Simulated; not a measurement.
# Band extrema and thermoelectric coefficients of CeO2, part 2 of 3

Aim: where do the bands of CeO2 have their extrema, how heavy are electrons and holes, and what Seebeck coefficient follows?

DFT PBEsol, scalar-relativistic, plane waves, PAW; PAW set soft_1.

So far, gap on the ground-state mesh (eV): step 2 (a first look on a coarse mesh) 1.93; step 3 (relaxing cell and atoms, k-mesh 6×6×6, smearing width 0.02 eV) 2.09. The relaxed cell has a = 5.076, c = 3.604 Å (conventional setting).

### 5. Bands over the whole zone

Transport needs the bands over the whole zone. They are solved at fixed density on 10×10×14 points, with empty bands.

Contents of input.yaml:

```yaml
crystal:
  lattice:
    - [5.0757457806, 0.0, 0.0]
    - [0.0, 5.0757457806, 0.0]
    - [0.0, 0.0, 3.604037437]
  atoms:
    - { symbol: Ce, position: [0.5, 0.5, 0.5] }
    - { symbol: Ce, position: [0.0, 0.0, 0.0] }
    - { symbol: O, position: [0.8130031678, 0.1869968322, 0.5] }
    - { symbol: O, position: [0.1869968322, 0.8130031678, 0.5] }
    - { symbol: O, position: [0.3130031678, 0.3130031678, 0.0] }
    - { symbol: O, position: [0.6869968322, 0.6869968322, 0.0] }
kpoints:
  mp_grid: { grid: [6, 6, 6] }
  band_path:
    path:
      - [[0.0, 0.0, 0.0], [0.0, 0.5, 0.0], [0.5, 0.5, 0.0], [0.0, 0.0, 0.0], [0.0, 0.0, 0.5], [0.0, 0.5, 0.5], [0.5, 0.5, 0.5], [0.0, 0.0, 0.5]]
      - [[0.0, 0.5, 0.0], [0.0, 0.5, 0.5]]
      - [[0.5, 0.5, 0.0], [0.5, 0.5, 0.5]]
    npoints: 8
hamiltonian:
  xc: pbesol
  pseudopotentials: { kind: paw, paw: { folder: soft_1 }, xc_functional: pbe }
scf:
  occupations: { method: gaussian, width: 0.01 }
  n_extra_bands: 12
output:
  eigenvalues: true
  boltztrap: { nscf_kmesh: [10, 10, 14] }
basis:
  ecutwfc: 600.0
checkpoint:
  read: start.run
  write: ck
  compress: false
  write_wavefunctions: false
  write_every: 100000
```

The run is started by

```console
$ dft run input.yaml --threads 4 --pin off --max-ram 16384MiB --backend cpu --events-out ev --progress --plain --runs-dir out
```

Numbers of over 12 decimals in the logs are rounded to 6 here.

The program printed:

```text
Warning: checkpoint.read: basis.xc_grid differs: saved 2, current 1 (points along each axis for each point of the dense box; where the key is left out runs that use forces, runs that use the stress, dielectric runs by a finite field, finite-displacement phonons, runs of phonons.displacement_patterns under a GGA or a meta-GGA, phonons by method: dfpt, dielectric runs by the response, runs on support functions, runs on [...]
[...]
Crystal: 6 atoms, lattice volume = 92.852 Å³
Basis set: ecut = 600 eV, 3099 PW (Γ)
Bands: 36, of which v1, the nominal top of the filled ones, is band 24 counted from 1 (23 counted from 0)
Symmetry: 16 space group operations
[...]
k-points: 40 of 216
[...]
SCF iter   2: F=-15223.193987 eV  HF=-15223.193987 eV  |F-HF|=2.53e-10  |Δ(HF+E_count)|=   2.79e-8  Δρ=6.47e-7  dr2=3.20e-10  ethr=1.00e-12  ⟨swp⟩=4.7  Hψ=4322  notcnv=0
SCF 1 converged in 2 iterations: F = -15223.193987 eV  dr2 = 3.20e-10
[...]
NSCF: frozen V_eff on 75 k-points
[...]
SCF converged after 2 iterations
Free energy (F): -15223.193987 eV
[...]
Internal energy: -15223.193987 eV  (E = F + TS)
E sigma→0 (E₀):  -15223.193987 eV
Fermi energy:    9.094091 eV
[...]
--- Band table (eV; the first three rows and the last of 40) ---
  k-point 0: bands = [... 20 lower, 7.6159, 7.6159, 7.7573, 8.0468, 10.2444, 10.2444, 10.2762, 10.3958, ... 8 higher]
  k-point 1: bands = [... 20 lower, 7.4125, 7.7026, 7.7026, 7.7882, 10.2644, 10.2644, 10.3892, 10.4186, ... 8 higher]
  k-point 2: bands = [... 20 lower, 7.1195, 7.1567, 7.8921, 7.8921, 10.3096, 10.3096, 10.3458, 10.4328, ... 8 higher]
  k-point 39: bands = [... 20 lower, 7.3908, 7.3908, 7.5977, 7.5977, 10.2652, 10.2652, 10.3113, 10.3113, ... 8 higher]
```

Run time: 12 s. Hardware: 4 threads of Arm Neoverse V2, shared host; peak memory 0.64 GiB.

Electronic bands along the path, in eV, zero at the Fermi level of the run; v1 is the highest filled band, c1 the lowest empty one:

```
    point     v4     v3     v2     v1    c1    c2    c3    c4
        Γ  -1.48  -1.48  -1.34  -1.05  1.15  1.15  1.18  1.30
  halfway  -1.88  -1.79  -1.49  -1.22  1.14  1.16  1.20  1.29
        X  -1.76  -1.76  -1.60  -1.60  1.15  1.15  1.25  1.25
  halfway  -1.76  -1.76  -1.69  -1.69  1.10  1.10  1.25  1.25
        M  -1.62  -1.62  -1.61  -1.61  1.05  1.05  1.25  1.25
  halfway  -1.85  -1.55  -1.53  -1.38  1.10  1.15  1.22  1.28
        Γ  -1.48  -1.48  -1.34  -1.05  1.15  1.15  1.18  1.30
  halfway  -2.04  -1.59  -1.30  -1.30  1.19  1.19  1.27  1.36
        Z  -1.67  -1.67  -1.12  -1.12  1.24  1.24  1.25  1.25
  halfway  -1.57  -1.57  -1.27  -1.27  1.21  1.21  1.23  1.23
        R  -1.75  -1.75  -1.41  -1.41  1.16  1.16  1.18  1.18
  halfway  -1.60  -1.60  -1.49  -1.49  1.17  1.17  1.20  1.20
        A  -1.70  -1.70  -1.50  -1.50  1.17  1.17  1.22  1.22
  halfway  -1.69  -1.58  -1.48  -1.29  1.17  1.17  1.22  1.24
        Z  -1.67  -1.67  -1.12  -1.12  1.24  1.24  1.25  1.25
jump to X  -1.76  -1.76  -1.60  -1.60  1.15  1.15  1.25  1.25
  halfway  -2.01  -2.01  -1.48  -1.48  1.18  1.18  1.23  1.23
        R  -1.75  -1.75  -1.41  -1.41  1.16  1.16  1.18  1.18
jump to M  -1.62  -1.62  -1.61  -1.61  1.05  1.05  1.25  1.25
  halfway  -2.02  -2.02  -1.47  -1.47  1.11  1.11  1.23  1.23
        A  -1.70  -1.70  -1.50  -1.50  1.17  1.17  1.22  1.22
```

The path shows an indirect gap of 2.09 eV (valence top at Γ, conduction bottom at M). The least direct gap is 2.20 eV.

### 6. Curvature at the band edges

Central differences along 13 directions give the curvature at each extremum. Two step lengths are used, which the caption names.

input.yaml, the sections that differ from step 5:

```yaml
kpoints:
  mp_grid: { grid: [6, 6, 6] }
output:
  eigenvalues: true
  eigenstates:
    kpoints:
      - [-0.5, -0.5, 0.0]
      - [-0.49353736, -0.5, 0.0]
      - [-0.5, -0.49353736, 0.0]
      - [-0.5, -0.5, 0.004588803]
      - [-0.495430223, -0.495430223, 0.0]
      - [-0.495430223, -0.504569777, 0.0]
      - [-0.495430223, -0.5, 0.003244774]
      - [-0.495430223, -0.5, -0.003244774]
      [... 204 more points cut here ...]
# crystal, hamiltonian, scf, basis, checkpoint: as in step 5
```

The program printed:

```text
[...]
Crystal: 6 atoms, lattice volume = 92.852 Å³
Basis set: ecut = 600 eV, 3099 PW (Γ)
Bands: 36, of which v1, the nominal top of the filled ones, is band 24 counted from 1 (23 counted from 0)
Symmetry: 16 space group operations
[...]
k-points: 40 of 216
[...]
SCF iter   2: F=-15223.193987 eV  HF=-15223.193987 eV  |F-HF|=2.53e-10  |Δ(HF+E_count)|=   2.79e-8  Δρ=6.47e-7  dr2=3.20e-10  ethr=1.00e-12  ⟨swp⟩=4.7  Hψ=4322  notcnv=0
SCF 1 converged in 2 iterations: F = -15223.193987 eV  dr2 = 3.20e-10
[...]
SCF converged after 2 iterations
Free energy (F): -15223.193987 eV
[...]
Internal energy: -15223.193987 eV  (E = F + TS)
E sigma→0 (E₀):  -15223.193987 eV
Fermi energy:    9.094091 eV
[...]
--- Band table (eV; the first three rows and the last of 40) ---
  k-point 0: bands = [... 20 lower, 7.6159, 7.6159, 7.7573, 8.0468, 10.2444, 10.2444, 10.2762, 10.3958, ... 8 higher]
  k-point 1: bands = [... 20 lower, 7.4125, 7.7026, 7.7026, 7.7882, 10.2644, 10.2644, 10.3892, 10.4186, ... 8 higher]
  k-point 2: bands = [... 20 lower, 7.1195, 7.1567, 7.8921, 7.8921, 10.3096, 10.3096, 10.3458, 10.4328, ... 8 higher]
  k-point 39: bands = [... 20 lower, 7.3908, 7.3908, 7.5977, 7.5977, 10.2652, 10.2652, 10.3113, 10.3113, ... 8 higher]
```

Run time: 12 s. Hardware: 4 threads; peak memory 0.77 GiB.

This step gave:

```
gap                             : 2.095 eV
least direct gap at the extrema : 2.197 eV
```

Principal masses from central differences at 0.008 and 0.03 1/Å; none where several bands meet, where no mass tensor could be fitted or where the gap at the point is too small for a parabola. Band extrema:

```
      band  point    k1    k2    k3  valleys in the zone  degeneracy  E - E_VBM (eV)  direct gap there (eV)  m1 (m_e)  m2 (m_e)  m3 (m_e)  DOS mass of one valley (m_e)  conductivity mass (m_e)  non-parabolicity (1/eV)
conduction      M  -0.5  -0.5     0                    1           2           2.095                   2.66         -         -         -                             -                        -                        -
conduction      R     0  -0.5  -0.5                    2           2           2.207                   2.57         -         -         -                             -                        -                        -
   valence      Γ     0     0     0                    1           1               0                  2.197      1.16      2.11      2.11                          1.73                     1.66                        -
   valence      Z     0     0  -0.5                    1           2          -0.071                  2.362         -         -         -                             -                        -                        -
```

Cartesian directions of the cell. Directional masses, by row:

```
      band  point  branch from the edge  offset from the edge (eV)  m along 100 (m_e)  m along 010 (m_e)  m along 001 (m_e)  m along 110 (m_e)  m along 101 (m_e)  m along 011 (m_e)  m along 111 (m_e)
conduction      M                     1                          0               6.22               6.22               9.64               14.1               7.56               7.56               12.2
conduction      M                     2                          0               6.22               6.22               9.64                  4               7.56               7.56               4.97
conduction      R                     1                          0               18.4               4.45               5.23               15.3                8.1               10.4               14.7
conduction      R                     2                          0               18.4               4.45               5.23               4.73                8.1               3.12               4.07
conduction      R                     3                     0.0177               11.1                8.5               3.18                  -               4.96                5.1               10.6
   valence      Γ                     1                          0               2.11               2.11               1.16               2.11                1.5                1.5               1.66
   valence      Z                     1                          0               2.28               2.28               4.38                4.1                  3                  3                4.2
   valence      Z                     2                          0               2.28               2.28               4.38               1.58               2.99               2.99                  2
```

Band alignment, in eV, zero at the valence-band maximum:

```
              energy (eV)
conduction M         2.10
conduction M         2.10
conduction R         2.21
conduction R         2.21
conduction R         2.23
   valence Γ         0.00
   valence Z        -0.07
   valence Z        -0.07
```

The refined gap is 2.095 eV, within a few meV of the value on the ground-state mesh. Spin–orbit coupling is left out, and with these heavy atoms it can move the edges and change the masses.

[end of part 2 of 3]

[Launcher and loader lines and one remark on files are left out of these logs.]

[Logs are printed without paths, hosts, clocks, repeated set-up lines and the standing remarks that a program may print on its own settings, such as how far it seeks lower states.]

[Hosts, paths, dates, database ids (printed as entryN), source tags and the programs' standing remarks are cut or masked in the printed files.]
